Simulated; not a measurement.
## Quasiparticle gap of Sb2S3 (Stibnite)

Aim: the quasiparticle gap of Sb2S3 (Stibnite), starting from PBE.

Main program and level: unnamed code; PBE, then G0W0 on it, plane waves, PAW.

**Experimental background.**

- Gap 1.65 eV: optical absorption onset; optical absorption; film (160 nm hydrothermal polycrystalline film on CdS/FTO) (“Ultrafast self-trapping of photoexcited carriers sets the upper limit on antimony trisulfide photovoltaic devices”, 2019, pmc:6778121).

- Gap 1.71 ± 0.03 eV: optical gap, Tauc plot assuming direct allowed transition; UV-vis reflectance, Kubelka-Munk and Tauc plot; powder (crystalline rods about 5.4 um long and 1 um wide, hot-injection synthesis at 150 C for 30 h, dispersed in isop) (“Revealing the formation mechanism and band gap tuning of Sb2S3 nanoparticles”, 2021, pmc:8450970).

- Gap 1.73 eV: optical gap; UV-visible absorption, Kubelka-Munk analysis; bulk crystal (natural single crystal) (“Phase transition mechanism and bandgap engineering of Sb2S3 at gigapascal pressures”, 2021, pmc:9814834).

- Gap 1.7 eV: optical absorption onset; optical absorption; bulk crystal (130 nm flake exfoliated from a vapor-transport-grown single crystal) (“Ultrafast self-trapping of photoexcited carriers sets the upper limit on antimony trisulfide photovoltaic devices”, 2019, pmc:6778121).

Report form: the programs' logs are mostly left out.

## 1. Set-up

Symmetry: Pnma, No. 62, orthorhombic system. Conventional cell: a = 11.311 Å, b = 3.839 Å, c = 11.223 Å, α = 90.00°, β = 90.00°, γ = 90.00°. Nearest to Sb lie 6 S at 2.52 to 3.16 Å. Nearest to Sb lie 5 S at 2.46 to 2.85 Å. Nearest to S lie 3 Sb at 2.52 to 2.68 Å. S has 5 Sb at 2.46 to 3.11 Å nearest. Nearest to S lie 3 Sb at 2.54 to 3.16 Å. Farther neighbours and most contacts between anions are not listed.

The cell and positions come from the Crystallography Open Database and are kept as given unless a step says otherwise. Spin-orbit coupling is left out unless a step names it. The default PAW set here is soft_2. Its files were made with PBE.

## 2. The PBE band structure

The cheap functional maps the bands first; the places of the edges decide which points the dearer methods must see.

This step: DFT, PBE, plane waves, PAW.

Contents of input.yaml:

```yaml
crystal:
  lattice:
    - [11.311, 0.0, 0.0]
    - [0.0, 3.8389, 0.0]
    - [0.0, 0.0, 11.223]
  atoms:
    - { symbol: Sb, position: [0.47061, 0.25, 0.32595] }
    - { symbol: Sb, position: [0.02939, 0.75, 0.82595] }
    - { symbol: Sb, position: [0.97061, 0.25, 0.17405] }
    - { symbol: Sb, position: [0.52939, 0.75, 0.67405] }
    - { symbol: Sb, position: [0.35059, 0.75, 0.03602] }
    - { symbol: Sb, position: [0.14941, 0.25, 0.53602] }
    - { symbol: Sb, position: [0.85059, 0.75, 0.46398] }
    - { symbol: Sb, position: [0.64941, 0.25, 0.96398] }
    - { symbol: S, position: [0.29214, 0.25, 0.19181] }
    - { symbol: S, position: [0.20786, 0.75, 0.69181] }
    - { symbol: S, position: [0.79214, 0.25, 0.30819] }
    - { symbol: S, position: [0.70786, 0.75, 0.80819] }
    - { symbol: S, position: [0.5498, 0.75, 0.123] }
    - { symbol: S, position: [0.9502, 0.25, 0.623] }
    - { symbol: S, position: [0.0498, 0.75, 0.377] }
    - { symbol: S, position: [0.4502, 0.25, 0.877] }
    - { symbol: S, position: [0.3751, 0.75, 0.4389] }
    - { symbol: S, position: [0.1249, 0.25, 0.9389] }
    - { symbol: S, position: [0.8751, 0.75, 0.0611] }
    - { symbol: S, position: [0.6249, 0.25, 0.5611] }
kpoints:
  mp_grid: { grid: [2, 6, 2] }
  band_path:
    path:
      - [[0.0, 0.0, 0.0], [0.5, 0.0, 0.0], [0.5, 0.5, 0.0], [0.0, 0.5, 0.0], [0.0, 0.0, 0.0], [0.0, 0.0, 0.5], [0.5, 0.0, 0.5], [0.5, 0.5, 0.5], [0.0, 0.5, 0.5], [0.0, 0.0, 0.5]]
      - [[0.5, 0.0, 0.0], [0.5, 0.0, 0.5]]
      - [[0.0, 0.5, 0.0], [0.0, 0.5, 0.5]]
      - [[0.5, 0.5, 0.0], [0.5, 0.5, 0.5]]
    npoints: 6
hamiltonian:
  xc: pbe
scf:
  occupations: { method: fermi_dirac, width: 0.02 }
  n_extra_bands: 10
output:
  eigenvalues: true
```

Run with:

```console
$ dft run input.yaml --threads 32 --pin off --max-ram 129024MiB --backend cuda --events-out ev --progress --plain --runs-dir out --devices 1 --max-vram 157GiB  # rebuilt from the run's record
```

Elapsed: 2.3 s, on 1 × NVIDIA GB200 with 32 threads of Arm Neoverse V2, shared host; peak memory 1.2 GiB; 14 s of CPU time.

This step gave:

* filled bands: 96
* gap: 1.305 eV
* valence top at: Γ
* conduction bottom at: k = (0.000, 0.000, 0.417)
* least direct gap: 1.393 eV

The gap is indirect, with the least direct gap 0.09 eV higher.

Electronic bands along the path, in eV, zero at the top of the highest nominally filled band:

| point | band 93 | band 94 | band 95 | band 96 | band 97 | band 98 | band 99 | band 100 |
| --- | --- | --- | --- | --- | --- | --- | --- | --- |
| Γ | -0.22 | -0.21 | -0.20 | 0.00 | 1.41 | 1.55 | 1.57 | 1.79 |
| halfway | -0.23 | -0.14 | -0.09 | -0.08 | 1.52 | 1.60 | 1.61 | 1.71 |
| X | -0.21 | -0.21 | -0.04 | -0.04 | 1.53 | 1.53 | 1.78 | 1.78 |
| halfway | -0.59 | -0.59 | -0.39 | -0.39 | 1.67 | 1.67 | 2.56 | 2.56 |
| S | -0.47 | -0.47 | -0.47 | -0.47 | 2.23 | 2.23 | 2.23 | 2.23 |
| halfway | -0.60 | -0.60 | -0.33 | -0.33 | 2.20 | 2.20 | 2.24 | 2.24 |
| Y | -0.67 | -0.67 | -0.24 | -0.24 | 2.17 | 2.17 | 2.24 | 2.24 |
| halfway | -0.60 | -0.45 | -0.43 | -0.30 | 1.57 | 2.09 | 2.33 | 2.54 |
| Γ | -0.22 | -0.21 | -0.20 | 0.00 | 1.41 | 1.55 | 1.57 | 1.79 |
| halfway | -0.25 | -0.17 | -0.12 | -0.08 | 1.33 | 1.38 | 1.80 | 2.06 |
| Z | -0.21 | -0.21 | -0.09 | -0.09 | 1.31 | 1.31 | 2.11 | 2.11 |
| halfway | -0.28 | -0.28 | -0.15 | -0.15 | 1.32 | 1.32 | 2.11 | 2.11 |
| U | -0.35 | -0.35 | -0.25 | -0.25 | 1.34 | 1.34 | 2.11 | 2.11 |
| halfway | -0.41 | -0.41 | -0.39 | -0.39 | 2.11 | 2.11 | 2.20 | 2.20 |
| R | -0.80 | -0.80 | -0.80 | -0.80 | 2.08 | 2.08 | 2.08 | 2.08 |
| halfway | -0.85 | -0.85 | -0.60 | -0.60 | 1.93 | 1.93 | 2.17 | 2.17 |
| T | -0.74 | -0.74 | -0.51 | -0.51 | 1.85 | 1.85 | 2.17 | 2.17 |
| halfway | -0.42 | -0.42 | -0.34 | -0.34 | 1.99 | 1.99 | 2.05 | 2.05 |
| Z | -0.21 | -0.21 | -0.09 | -0.09 | 1.31 | 1.31 | 2.11 | 2.11 |
| jump to X | -0.21 | -0.21 | -0.04 | -0.04 | 1.53 | 1.53 | 1.78 | 1.78 |
| halfway | -0.34 | -0.34 | -0.05 | -0.05 | 1.39 | 1.39 | 2.00 | 2.00 |
| U | -0.35 | -0.35 | -0.25 | -0.25 | 1.34 | 1.34 | 2.11 | 2.11 |
| jump to Y | -0.67 | -0.67 | -0.24 | -0.24 | 2.17 | 2.17 | 2.24 | 2.24 |
| halfway | -0.72 | -0.72 | -0.43 | -0.43 | 1.95 | 1.95 | 2.18 | 2.18 |
| T | -0.74 | -0.74 | -0.51 | -0.51 | 1.85 | 1.85 | 2.17 | 2.17 |
| jump to S | -0.47 | -0.47 | -0.47 | -0.47 | 2.23 | 2.23 | 2.23 | 2.23 |

## 3. One-shot GW

G0W0 replaces the xc potential by the self-energy, built once from these orbitals. Only a window of levels is corrected, while the sums run over the empty bands that the input names.

This step: G0W0 on PBE, plane waves, PAW.

input.yaml, the sections that differ from step 2:

```yaml
kpoints:
  mp_grid: { grid: [2, 4, 2] }
scf:
  occupations: { method: fixed }
gw:
  n_empty_bands: 1454
  ecut_chi: 120.0
  qp_bands: [v2, c2]
  qp_kpoints: band_edges
  screening: { model: contour_deformation }
# crystal, hamiltonian: as in step 2
# output: removed
```

The job ended after 70 s (1 × NVIDIA GB200 with 32 threads; peak memory 8.4 GiB; 3.6 min of CPU time).

Numbers from this step:

```yaml
bands_summed: 1550
rpa_eps_infinity_on_this_mesh_eigenvalues: 8.706, 13.04, 13.33
plane_waves_in_the_screening_matrix: 1471
q_points_in_the_mesh: 16
g0w0_gap_on_the_mesh: 1.666 eV
k_of_the_valence_top: 0, 0, 0
k_of_the_conduction_bottom: 0, 0, -0.5
starting_gap_on_the_mesh: 1.310 eV
z_at_the_valence_top: 0.7464
z_at_the_conduction_bottom: 0.7693
least_direct_g0w0_gap_on_the_computed_points: 1.708 eV
```

The gap on the mesh goes from 1.31 eV to 1.67 eV, a correction of +0.36 eV. Between the two edge states, bare exchange in place of the xc potential would open the gap by 4.62 eV, and correlation takes back 4.26 eV.

Limits: finite bands, cutoff and mesh; no spin-orbit coupling; coarse k mesh. v1 is the top filled band, c1 the lowest empty one. Levels before and after the correction, in eV, zero at the valence-band top of each column:

```
           conduction bottom  valence top
Kohn-Sham               1.31         0.00
     G0W0               1.67         0.00
```

```csv
,level,occupation,energy (eV)
Kohn-Sham,Γ v2,2,-0.198
Kohn-Sham,Γ v1,2,0.000
Kohn-Sham,Γ c1,0,1.409
Kohn-Sham,Γ c2,0,1.553
Kohn-Sham,(0 0 -0.5) v2-v1,2,-0.092
Kohn-Sham,(0 0 -0.5) c1-c2,0,1.310
G0W0,Γ v2,2,-0.260
G0W0,Γ v1,2,0.000
G0W0,Γ c1,0,1.708
G0W0,Γ c2,0,1.971
G0W0,(0 0 -0.5) v2-v1,2,-0.159
G0W0,(0 0 -0.5) c1-c2,0,1.666
```

Mean over the mesh in bins of 0.25 1/Å. The static inverse dielectric function, diagonal by length of q+G:

| length of q+G (Å⁻¹) | static inverse dielectric function, diagonal |
| --- | --- |
| 0.28 | 0.118 |
| 0.53 | 0.168 |
| 0.77 | 0.238 |
| 0.99 | 0.305 |
| 1.24 | 0.387 |
| 1.49 | 0.465 |
| 1.76 | 0.542 |
| 2.01 | 0.606 |
| 2.25 | 0.662 |
| 2.51 | 0.715 |
| 2.76 | 0.756 |
| 3.00 | 0.791 |
| 3.26 | 0.823 |
| 3.50 | 0.849 |
| 3.75 | 0.875 |
| 4.00 | 0.897 |
| 4.25 | 0.917 |
| 4.50 | 0.933 |
| 4.75 | 0.947 |
| 5.00 | 0.958 |
| 5.25 | 0.967 |
| 5.49 | 0.974 |

The parts of the quasiparticle energy at the two band edges (eV; QP = start + Σx + Σc − Vxc):

```csv
run,edge,start,Σx,Σc,Vxc,Z,QP
G0W0,valence top,7.23,-16.73,0.77,-15.69,0.75,6.96
G0W0,conduction bottom,8.54,-9.56,-3.49,-13.13,0.77,8.62
```

The mesh misses an edge: the PBE gap is 1.31 eV on it and 1.30 eV over path and its own mesh together. Taking the shift of +0.36 eV as rigid gives 1.66 eV for the zone.

## 4. What spin-orbit coupling does to the gap

Spin-orbit coupling can split or shift the edges; a non-collinear run measures by how much.

This step: DFT, PBE with spin-orbit coupling, plane waves, PAW.

input.yaml, as its differences from that of step 3:

```diff
@@ -27,3 +27,15 @@
 kpoints:
-  mp_grid: { grid: [2, 4, 2] }
+  mp_grid: { grid: [2, 6, 2] }
+  band_path:
+    path:
+      - [0.0, 0.0, 0.0]
+      - [0.5, 0.0, 0.0]
+      - [0.5, 0.5, 0.0]
+      - [0.0, 0.5, 0.0]
+      - [0.0, 0.0, 0.5]
+      - [0.5, 0.0, 0.5]
+      - [0.5, 0.5, 0.5]
+      - [0.0, 0.5, 0.5]
+      - [0.0, 0.0, 0.4166666667]
+    npoints: 1
 hamiltonian:
@@ -32,7 +44,7 @@
   occupations: { method: fixed }
-gw:
-  n_empty_bands: 1454
-  ecut_chi: 120.0
-  qp_bands: [v2, c2]
-  qp_kpoints: band_edges
-  screening: { model: contour_deformation }
+  n_extra_bands: 20
+magnetization:
+  noncollinear: true
+  spin_orbit: true
+output:
+  eigenvalues: true
```

The job ended after 3.2 s (1 × NVIDIA GB200 with 32 threads; peak memory 2.2 GiB).

This step gave:

| Item | Value |
| --- | --- |
| gap | 1.247 eV |
| valence top at | Γ |
| conduction bottom at | k = (0.000, 0.000, 0.417) |
| least direct gap | 1.312 eV |

The gap stands −0.06 eV against PBE.

With spin-orbit coupling the PBE gap goes from 1.305 eV to 1.247 eV, a change of −0.057 eV, read at the same corners and edge points and on the mesh. Added to the G0W0 gap, 1.661 eV (1.666 eV on the mesh, less 0.005 eV for edges off it), it gives 1.604 eV.

## 5. Results

- PBE gap: 1.30 eV, indirect
- G0W0 gap on the mesh: 1.67 eV, from k = Γ to k = (0.000, 0.000, -0.500)
- G0W0 gap over the zone (rigid shift): 1.66 eV
- with the spin-orbit change: 1.60 eV
- GW settings: 2×4×2 mesh, 1454 empty bands, screening to 120 eV
- known limits: not at the basis limit; coarse k mesh

In words: The correction moves the gap on the mesh from 1.31 eV to 1.67 eV (+0.36 eV): the valence edge shifts by −0.27 eV and the conduction edge by +0.08 eV on the run's own scale. Z is 0.75 and 0.77 at the edges, as usual for well-defined quasiparticles. The GW step took 70 s, about 31 times the 2.3 s of the PBE step. The run is at finite bands, cutoff and mesh; with a second rung (772 bands and 72 eV gave 1.61 eV, 1550 bands and 120 eV 1.67 eV), a line in one over the bands estimates the limit at 1.72 eV on this mesh. Against experiment, by G0W0@PBE with the spin-orbit change: the gap of 1.60 eV lies −0.05 eV from the measured 1.65 eV (optical, 2019); the gap of 1.60 eV lies −0.13 eV from the measured 1.73 eV (optical, 2021); the gap of 1.60 eV lies −0.10 eV from the measured 1.7 eV (optical, 2019). An exciton line or allowed optical edge lies below the quasiparticle gap by the binding energy; a forbidden edge can push the onset above it. The step to the limit would move the fundamental gap by +0.06 eV. The calculation has static nuclei and no excitons; a measured gap holds zero-point and thermal motion, which mostly lowers it. The 2×4×2 mesh is coarse for this cell (its supercell is 15 Å along the shortest edge). The RPA ε∞ on it, from the PBE start, is 8.71, 13.04 and 13.33; such meshes misread the long-range screening, most where the gap is narrow.

[Paths, hosts, dates, memory and timing lines, banners, echoed tables and standing remarks are left out of the program output.]

[Logs are printed without paths, hosts, clocks, repeated set-up lines and the standing remarks that a program may print on its own settings, such as how far it seeks lower states.]

[Runs of the session that timed out or met a known fault of the program may be left out.]

[Cells called generated may have been cut or substituted from an entry of the Crystallography Open Database or the Materials Project.]

[Hosts, paths, dates, database ids (printed as entryN), source tags and the programs' standing remarks are cut or masked in the printed files.]
